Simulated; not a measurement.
# Charge state 0 of H_i (antibonding, by N) in Al3GaN4 (Pm), part 2 of 2

Wanted: the geometry of H_i (antibonding, by N) at charge 0 in Al3GaN4 (Pm), and the states that it brings. We take a cell of 96 host atoms with 1 H put in.

Plane-wave PAW DFT, PBEsol; relaxation and single points of a defect supercell.

So far: The structure; Relaxation, PBEsol.

### 2. Relaxation, PBEsol (continued)

Level of this step: plane-wave PAW DFT, PBEsol; relaxation of all atoms of a defect supercell.

Step by step:

| step | energy less that of the first step (eV) | largest force component (eV/Å) |
| --- | --- | --- |
| 1 | 0.0000 | 2.9152 |
| 2 | -2.3582 | 1.5055 |
| 3 | -3.4492 | 0.9020 |
| 4 | -3.6211 | 1.0025 |
| 5 | -3.9660 | 0.9740 |
| 6 | -4.2058 | 0.4266 |
| 7 | -4.2686 | 0.2246 |
| 8 | -4.2873 | 0.0613 |
| 9 | -4.2883 | 0.0836 |
| 10 | -4.2895 | 0.0110 |
| 11 | -4.2895 | 0.0110 |

The atoms that moved most (Å, from the sites as typed, ahead of the random displacement, the mean shift of all atoms taken out):

| atom | dx | dy | dz | length |
| --- | --- | --- | --- | --- |
| H97 | 0.722 | -0.001 | 0.790 | 1.071 |
| N78 | -0.032 | 0.000 | -0.028 | 0.042 |
| N96 | 0.020 | 0.024 | -0.024 | 0.040 |
| N80 | 0.020 | -0.025 | -0.023 | 0.040 |
| Al66 | -0.015 | 0.000 | -0.029 | 0.033 |
| N77 | -0.029 | -0.015 | 0.000 | 0.032 |
| N93 | -0.028 | 0.015 | 0.000 | 0.032 |
| N79 | 0.015 | 0.001 | 0.018 | 0.024 |

The largest force component ends at 0.0110 eV/Å, within the tolerance of 0.02 eV/Å. The energy fell by 4.29 eV, counted from the randomly displaced start.

Neighbours of H97 at the end:

| atom | distance (Å) |
| --- | --- |
| Al73 | 1.944 |
| Ga76 | 1.992 |
| Ga92 | 1.994 |
| N78 | 2.098 |
| N77 | 2.163 |
| N93 | 2.165 |
| N80 | 2.367 |
| N96 | 2.369 |
| N79 | 2.415 |

### 3. Levels and charges at this geometry

The relaxed structure is kept and the sampling changed to a 2×2×2 shifted mesh. This run also reports how far each state near the gap is spread, and the spin density at the nuclei.

The sampling is now a 2×2×2 shifted mesh.

Input file q0_M1.point/input.yaml:

```yaml
crystal:
  checkpoint: "../q0_M1.relax.run"
  host: checkpoint
basis:
  ecutwfc: 420
  xc_grid: 2
hamiltonian:
  xc: pbesol
kpoints:
  mp_grid: { grid: [2, 2, 2], shift: [0.5, 0.5, 0.5] }
magnetization:
  spin_polarized: true
  initial_magnetization: 1
  spin_locking: { lock_magnetization: hard }
scf:
  occupations: { method: fermi_dirac, width: 0.01 }
  max_iter: 60
output:
  forces: true
  eigenvalues: true
  charged_corrections:
    epsilon: [4.99, 4.79, 4.8]
    static_epsilon: [9.98, 8.63, 8.67]
    defect_position: [0.594328, 0.5, 0.673673]
  eigenstates: { localisation: true }
  populations: true
  efg: {}
  band_densities: [{ bands: [v1, v1] }, { bands: [c1, c1] }]
  write_density: true
  write_potential: true
  volumetric_format: npy
checkpoint:
  read: "../q0_M1.relax.run"
  write: "../q0_M1.point.run"
  compress: false
  write_wavefunctions: false
  write_every: 100000
```

On the command line:

```bash
$ dft run input.yaml --threads 4 --pin off --max-ram 7536MiB --backend cpu --events-out ev --progress --plain --runs-dir out
```

Numbers of over 12 decimals in the logs are rounded to 6 here.

Log:

```text
[...]
crystal.checkpoint: the structure is that of <dir>, a `relax` run, at its step 11: its result, under pbesol at a charge of 0 e; 97 atoms read, 0 with a starting moment; crystal.structure_sha256 for this input is
[...]
Crystal: 97 atoms, lattice volume = 1026.364 Å³
Basis set: ecut = 420 eV, 20007 PW (Γ), exchange–correlation on 144×128×150 points (8 copies of the dense FFT grid, shifted against one another)
Bands: 350, of which v1, the nominal top of the filled ones, is band 253 counted from 1 (252 counted from 0)
Symmetry: 1 space group operations
[...]
k-points: 4 of 8 (time reversal used)
[...]
Starting moments: Σ|m| = 1 μB on 97 of 97 sites; this step starts from the density that it was given
[...]
SCF iter   5: F=-82101.156666 eV  HF=-82101.156666 eV  |F-HF|=8.05e-9  |Δ(HF+E_count)|=   1.92e-8  Δρ=5.34e-7 (↑5.34e-7 ↓5.27e-7)  dr2=9.19e-9  dr2_m=4.75e-10  M=1.000 μB ∫|m|=1.063 μB  ethr=1.23e-11  ⟨swp⟩=6.0  Hψ=12068  notcnv=0
SCF 1 converged in 5 iterations: F = -82101.156666 eV  dr2 = 9.19e-9
[...]
SCF converged after 5 iterations
Magnetization: 1.0000 μB (253.0000 up, 252.0000 down)
Absolute magnetization: 1.0661 μB (∫|ρ↑−ρ↓|, with the PAW one-centre terms)
[...]
Per-site moments (μB) at R_I (Å): [(9.678281385974874e-5, 0.775549), (-3.930239183216019e-6, 0.781635), (3.343597762135311e-6, 0.781912), [... 94 left out ...]
Free energy (F): -82101.156666 eV
[...]
Internal energy: -82101.156666 eV  (E = F + TS)
E sigma→0 (E₀):  -82101.156666 eV
Fermi energy:    9.115328 (↑ 10.264548, ↓ 8.625096) eV
[...]
--- Forces (eV/Å), atoms counted from 1 ---
  atom   1  Al    -0.00000836     0.00242494     0.00486268
  atom   2  Al     0.00212040    -0.00076511     0.00068361
  [... 70 atoms left out ...]
  atom  73  Al     0.00214524    -0.00103235    -0.01064666
  [... 1 atom left out ...]
  atom  75  Al     0.00138266    -0.00280292    -0.00101061
  atom  76  Ga     0.00327723    -0.00430473     0.00298357
  atom  77  N      0.00292328     0.00393769    -0.00243507
  atom  78  N      0.00246620     0.00271503     0.00033279
  [... 1 atom left out ...]
  atom  80  N     -0.00148307     0.00026548     0.00276414
  [... 10 atoms left out ...]
  atom  91  Al    -0.00193332     0.00571326    -0.00447580
  [... 1 atom left out ...]
  atom  93  N      0.00068438    -0.00086111     0.00070486
  [... 2 atoms left out ...]
  atom  96  N     -0.00556419    -0.00125388     0.00791381
  atom  97  H     -0.00120619     0.00295970    -0.00016742
  max |Σ_I F_I| component: 8.87e-6 eV/Å
--- PAW observables at the nuclei: V_zz in 10²¹ V/m², potentials from the cell's mean, atoms counted from 1 ---
  [... 144 lines on atoms farther from the defect left out ...]
  atom  73  Al V_zz =    +0.759521   η = 0.0926   by run symmetry: allowed
            electrostatic potential = -1231.891524 V   contact ρ = 10039.891021 e/Å³   contact ρ_s (e/Å³): all electrons -0.058991, valence -0.056281
  [... 2 lines on atoms farther from the defect left out ...]
  atom  75  Al V_zz =    +0.354793   η = 0.4294   by run symmetry: allowed
[...]
atom  76  Ga V_zz =    +2.159738   η = 0.3472   by run symmetry: allowed
[...]
atom  77  N  V_zz =    +1.789876   η = 0.0726   by run symmetry: allowed
[...]
atom  78  N  V_zz =    +0.517822   η = 0.3261   by run symmetry: allowed
[...]
atom  80  N  V_zz =    +1.963854   η = 0.0327   by run symmetry: allowed
[...]
atom  91  Al V_zz =    +0.357873   η = 0.4102   by run symmetry: allowed
[...]
atom  93  N  V_zz =    +1.788070   η = 0.0769   by run symmetry: allowed
[...]
atom  96  N  V_zz =    +1.964281   η = 0.0351   by run symmetry: allowed
[...]
atom  97  H  V_zz =    -0.179046   η = 0.5939   by run symmetry: allowed
[...]
--- Band table (eV; the first three rows and the last of 8) ---
[...]
[... further k-points left out ...]
--- Löwdin populations: 97 sites ---
  site symbol       q [e]    m [muB]
     0     Al      1.9144     0.0003
     1     Al      1.9116    -0.0001
  [... 70 atoms left out ...]
    72     Al      1.9552     0.0087
  [... 1 atom left out ...]
    74     Al      1.9258    -0.0025
    75     Ga     12.3067     0.0015
    76      N      5.9219     0.0644
    77      N      5.9792     0.0792
  [... 1 atom left out ...]
    79      N      5.9291     0.0595
  [... 10 atoms left out ...]
    90     Al      1.9258    -0.0025
  [... 1 atom left out ...]
    92      N      5.9219     0.0641
  [... 2 atoms left out ...]
    95      N      5.9292     0.0591
    96      H      0.9621     0.4954
  spilling = 0.005492 (of n_electrons = 505.000000)
--- Band densities, each state counted as filled ---
  window                                       electrons  max residual (eV)  cut levels
  bands: [v1, v1]                    1.000000 + 1.000000             7.7e-5           0
  bands: [c1, c1]                    1.000000 + 1.000000             6.7e-5           0
```

Elapsed: 6.6 min, on 4 threads of Arm Neoverse V1, shared host; peak memory 6.6 GiB.

The column dr2 measures how far the density is from self-consistency, as an energy; F and HF (Harris–Foulkes) agree once it is small.

Under PBEsol at a 2×2×2 shifted mesh the largest force component on this structure is 0.01 eV/Å.

States next to the filling edge at the first k-point, on the run's own zero (eigenstates.tsv). The participation number counts the atoms that a state is spread over, of 97; bands count from 0.

| spin | band | energy (eV) | occupation | participation | largest share on | share |
| --- | --- | --- | --- | --- | --- | --- |
| down | 246 | 7.301 | 1.00 | 61.1 | N63 | 0.03 |
| down | 247 | 7.305 | 1.00 | 47.7 | N55 | 0.04 |
| down | 248 | 7.346 | 1.00 | 43.9 | N47 | 0.04 |
| down | 249 | 7.365 | 1.00 | 62.2 | N79 | 0.02 |
| down | 250 | 7.536 | 1.00 | 61.0 | N71 | 0.02 |
| down | 251 | 7.551 | 1.00 | 53.9 | N79 | 0.03 |
| down | 252 | 9.692 | 0.00 | 5.1 | H97 | 0.41 |
| down | 253 | 11.996 | 0.00 | 84.9 | N95 | 0.02 |
| down | 254 | 12.382 | 0.00 | 88.2 | Al90 | 0.02 |
| down | 255 | 12.720 | 0.00 | 88.9 | Ga60 | 0.02 |
| down | 256 | 12.868 | 0.00 | 92.3 | Al25 | 0.02 |
| up | 247 | 7.295 | 1.00 | 48.2 | N55 | 0.04 |
| up | 248 | 7.335 | 1.00 | 43.9 | N71 | 0.04 |
| up | 249 | 7.352 | 1.00 | 61.7 | N15 | 0.02 |
| up | 250 | 7.524 | 1.00 | 60.9 | N71 | 0.02 |
| up | 251 | 7.539 | 1.00 | 54.4 | N71 | 0.03 |
| up | 252 | 8.544 | 1.00 | 6.6 | H97 | 0.35 |
| up | 253 | 11.983 | 0.00 | 84.9 | N95 | 0.02 |
| up | 254 | 12.373 | 0.00 | 88.1 | Al90 | 0.02 |
| up | 255 | 12.711 | 0.00 | 88.9 | Ga60 | 0.02 |
| up | 256 | 12.861 | 0.00 | 92.5 | Al75 | 0.02 |
| up | 257 | 12.971 | 0.00 | 85.8 | Ga68 | 0.02 |

Under PBEsol at the first k-point of a 2×2×2 shifted mesh, the highest filled state is spin up, spread over 7 of 97 atoms, and the lowest empty one, 1.15 eV above it, is spin down, spread over 5 of 97 atoms.

Löwdin populations of the atoms near the centre, and their excess over far atoms of the same element, which can also hold differences between inequivalent host sites (the log counts sites from 0):

| atom | distance from the centre (Å) | electrons | excess |
| --- | --- | --- | --- |
| N78 | 1.07 | 5.979 | 0.033 |
| H97 | 1.07 | 0.962 | - |
| Al73 | 1.84 | 1.955 | 0.039 |
| Al75 | 1.84 | 1.926 | 0.009 |
| Al91 | 1.85 | 1.926 | 0.009 |
| N77 | 2.38 | 5.922 | -0.024 |
| N93 | 2.38 | 5.922 | -0.024 |
| N80 | 2.73 | 5.929 | -0.017 |

The largest moments in the atoms' spheres: H97 0.42, N78 0.07, N77 0.05, N93 0.05, N80 0.04, N96 0.04 μB.

Isotropic hyperfine couplings from the contact spin densities (Fermi contact term with core polarisation, no dipolar part), the largest:

| atom | isotope | distance from the centre (Å) | contact spin density (e/Å³) | A (MHz) |
| --- | --- | --- | --- | --- |
| H97 | 1H | 1.07 | 1.52 | 1006.2 |
| Ga76 | 69Ga | 2.79 | -0.270 | -43.0 |
| Ga92 | 69Ga | 2.79 | -0.266 | -42.4 |
| Al66 | 27Al | 2.96 | 0.179 | 31.0 |
| Al58 | 27Al | 4.21 | 0.118 | 20.3 |
| Al90 | 27Al | 4.22 | 0.117 | 20.2 |
| N78 | 14N | 1.07 | 0.293 | 14.0 |
| N77 | 14N | 2.38 | 0.228 | 10.9 |
| N93 | 14N | 2.38 | 0.226 | 10.8 |
| Al73 | 27Al | 1.84 | -0.0590 | -10.2 |

Spin density in the ac plane at fractional y = 0.500, through the centre, with atoms of Al and N and H within 0.45 Å of it.

Values in e/Å³, 13 rows by 16 columns, each cell a mean:
```
0.00 0.00 0.00 0.00 0.00 0.00 0.00 0.00 0.00 0.00 0.00 0.00 0.01 0.03 0.01 0.00
0.00 0.00 0.00 0.00 0.00 0.00 0.00 0.00 0.00 0.00 0.00 0.00 0.03 0.02 0.00 0.00
0.00 0.00 0.00 0.00 0.00 0.00 0.00 0.00 0.00 0.02 0.17 0.13 0.01 0.00 0.00 0.00
0.00 0.00 0.00 0.00 0.00 0.00 0.00 0.00 0.00 0.03 0.35 0.24 0.03 0.00 0.00 0.00
0.00 0.00 0.00 0.00 0.00 0.00 0.00 0.00 0.01 0.04 0.01 0.02 0.00 0.00 0.00 0.00
0.00 0.00 0.00 0.00 0.00 0.00 0.00 0.01 0.04 0.06 0.01 0.00 0.00 0.00 0.00 0.00
0.00 0.00 0.00 0.00 0.00 0.00 0.00 0.01 0.02 0.01 0.00 0.00 0.00 0.00 0.00 0.00
0.00 0.00 0.00 0.00 0.00 0.01 0.00 0.00 0.00 0.00 0.00 0.00 0.00 0.00 0.00 0.00
0.00 0.00 0.00 0.00 0.00 0.00 0.00 0.00 0.00 0.00 0.00 0.00 0.00 0.00 0.00 0.00
0.00 0.00 0.00 0.00 0.00 0.00 0.00 0.00 0.00 0.00 0.00 0.00 0.00 0.00 0.00 0.00
0.00 0.00 0.00 0.00 0.00 0.00 0.00 0.00 0.00 0.00 0.00 0.00 0.00 0.00 0.00 0.00
0.00 0.00 0.00 0.00 0.00 0.00 0.00 0.00 0.00 0.00 0.00 0.00 0.00 0.00 0.00 0.00
0.00 0.00 0.00 0.00 0.00 0.00 0.00 0.00 0.00 0.00 0.00 0.00 0.00 0.01 0.00 0.00
```
Columns run along a (10.1 Å), rows up along c (10.8 Å). Atoms in or near the plane, at fractional coordinates: Al at (0.25, 0.08), Al at (0.00, 0.42), N at (0.06, 0.08), N at (0.31, 0.42), Al at (0.25, 0.58), Al at (0.00, 0.92), N at (0.06, 0.58), N at (0.31, 0.92), Al at (0.75, 0.08), Al at (0.50, 0.41), N at (0.56, 0.08), N at (0.81, 0.42), Al at (0.75, 0.59), Al at (0.50, 0.92) and more.

Electrostatic potential energy in the ac plane at fractional y = 0.500, through the centre, with atoms of Al and N and H within 0.45 Å of it. With pseudopotentials it is smooth inside the atoms' cores, unlike the true potential.

Values in eV, 13 rows by 16 columns, each cell a mean:
```
 -3   0  10   9 -17 -25   1  -4  -3   0  10   9 -16 -26   1  -4
 -3   0  10  10 -10 -17   3  -4  -4   1  10  10  -8 -16   3  -4
  7  11  11  11  11  12  11   8   7  10   3   7  10  12  11   8
 11  12  11  10  10  12  12  10  11  11  -9   0  10  11  12  11
 -1  -5   6  -3  -3   4  11  10  -1  -4   6  -3  -4   3  11  11
-23 -33  -1  -4  -1  -2  10   9 -26 -32   0  -4  -1  -2  10  10
 -3   3   9   3  -5  -3   8   0  -3   3   9   4  -5  -3   7   0
  0  -2  10  10 -25 -36  -2  -3   0  -2  10  10 -25 -35  -2  -3
 -1   7  11  10   6   5   8   0  -1   6  11  10   7   6   9   0
 11  12  12  11  11  12  12  10  11  12  12  11  11  12  12  10
 10  10  10   4   3   9  11  10  10  10  10   4   3   9  11  10
-21 -29   0  -4  -2  -1  10  10 -20 -29   0  -4  -2  -1  10  10
 -8 -11   5  -3  -3   3  10   7  -9 -12   5  -3  -3   3  10   8
```
Columns run along a (10.1 Å; values clipped at the 3rd and 97th percentile), rows up along c (10.8 Å). Atoms in or near the plane, at fractional coordinates: Al at (0.25, 0.08), Al at (0.00, 0.42), N at (0.06, 0.08), N at (0.31, 0.42), Al at (0.25, 0.58), Al at (0.00, 0.92), N at (0.06, 0.58), N at (0.31, 0.92), Al at (0.75, 0.08), Al at (0.50, 0.41), N at (0.56, 0.08), N at (0.81, 0.42), Al at (0.75, 0.59), Al at (0.50, 0.92) and more.

Valence density in the ac plane at fractional y = 0.500, through the centre, with atoms of Al and N and H within 0.45 Å of it. It is the smooth field of the valence electrons, not physical close to the nuclei.

Ten even steps from '0' (0.0 e/Å³) to '9' (3.5 e/Å³), each cell a mean:
```
0000001355210000000012553100
0000001599510000000014996200
0000001377410000000013774100
0000000121100000000001111000
0000000000000000000000000000
0000000000000000002200000000
0000000000000000001100000000
0000000000000000000000000000
2442100000000024421000000000
5995100000000159941000000001
4874100000000148831000000001
1221000111000013210001110000
0000001255210000000012552100
0000001599510000000015995200
0000001377410000000013774100
0000000122100000000001211000
0000000000000000000000000000
0000000000000000000000000000
0000000000000000000000000000
0000000000000000000000000000
2442100000000024421000000000
5995100000000159951000000001
4874100000000148841000000001
1221000111000012210001110000
```
Columns run along a (10.1 Å), rows up along c (10.8 Å). Atoms in or near the plane, at fractional coordinates: Al at (0.25, 0.08), Al at (0.00, 0.42), N at (0.06, 0.08), N at (0.31, 0.42), Al at (0.25, 0.58), Al at (0.00, 0.92), N at (0.06, 0.58), N at (0.31, 0.92), Al at (0.75, 0.08), Al at (0.50, 0.41), N at (0.56, 0.08), N at (0.81, 0.42), Al at (0.75, 0.59), Al at (0.50, 0.92) and more.

From the caveats of place-levels on the PBEsol run of this state at a 2×2×2 shifted mesh, each cut to its opening words:

- charge 0 (1 μB): flagged: stability check not made

### 4. What came out

| Item | Value |
| --- | --- |
| charge | 0 |
| total moment | 1.00 μB, locked in the input |
| energy gained in the first finished relaxation of this state as set up | 4.29 eV, from the start as set up |
| largest displacement from the places given at the start | 1.07 Å |
| neighbours of H97 | Al 1.94, Ga 1.99, Ga 1.99, N 2.10, N 2.16, N 2.16 Å |
| highest filled state at the first k-point | spin up, spread over 7 of 97 atoms |
| lowest empty state at the first k-point | 1.15 eV above it, spin down, spread over 5 of 97 atoms |
| largest moment in an atom's sphere | 0.42 μB on H97 |
| largest contact hyperfine coupling | 1006 MHz (1H, H97) |

What this shows: At charge 0 the cell relaxes by 4.29 eV from its start (a figure that depends in part on that start) in its first finished relaxation; after the last one (PBEsol) atoms stand up to 1.07 Å from the places given at the start; at the first k-point the highest filled state is spread over 7 of 97 atoms and the lowest empty one lies 1.15 eV above it. place-levels (PBEsol) holds charge 0 at 1 μB, and puts (+1/0) at 2.95 eV (no change of the lowest state) and (0/−1) at 1.80 eV (no change of the lowest state) above the valence top, with a gap of 3.48 eV. The energy fell by 4.290 eV from the randomly displaced start; against the sites as typed, H97 ends farthest off, by 1.07 Å, once the mean shift is taken out. H97 ends 1.07 Å from where it was put, so the defect's name tells the start alone. What this leaves open: PBEsol makes the gap too small and tends to spread out bound carriers.

[Logs are printed without paths, hosts, clocks, repeated set-up lines and the standing remarks that a program may print on its own settings, such as how far it seeks lower states.]

[Hosts, paths, dates, database ids (printed as entryN), source tags and the programs' standing remarks are cut or masked in the printed files.]

[A defect's name tells the site on which it was built; relaxed atoms can leave that site.]

[For some hosts the program warned that the k-mesh of the response run may be too coarse for force constants and the static dielectric constant; such warnings are not shown here.]
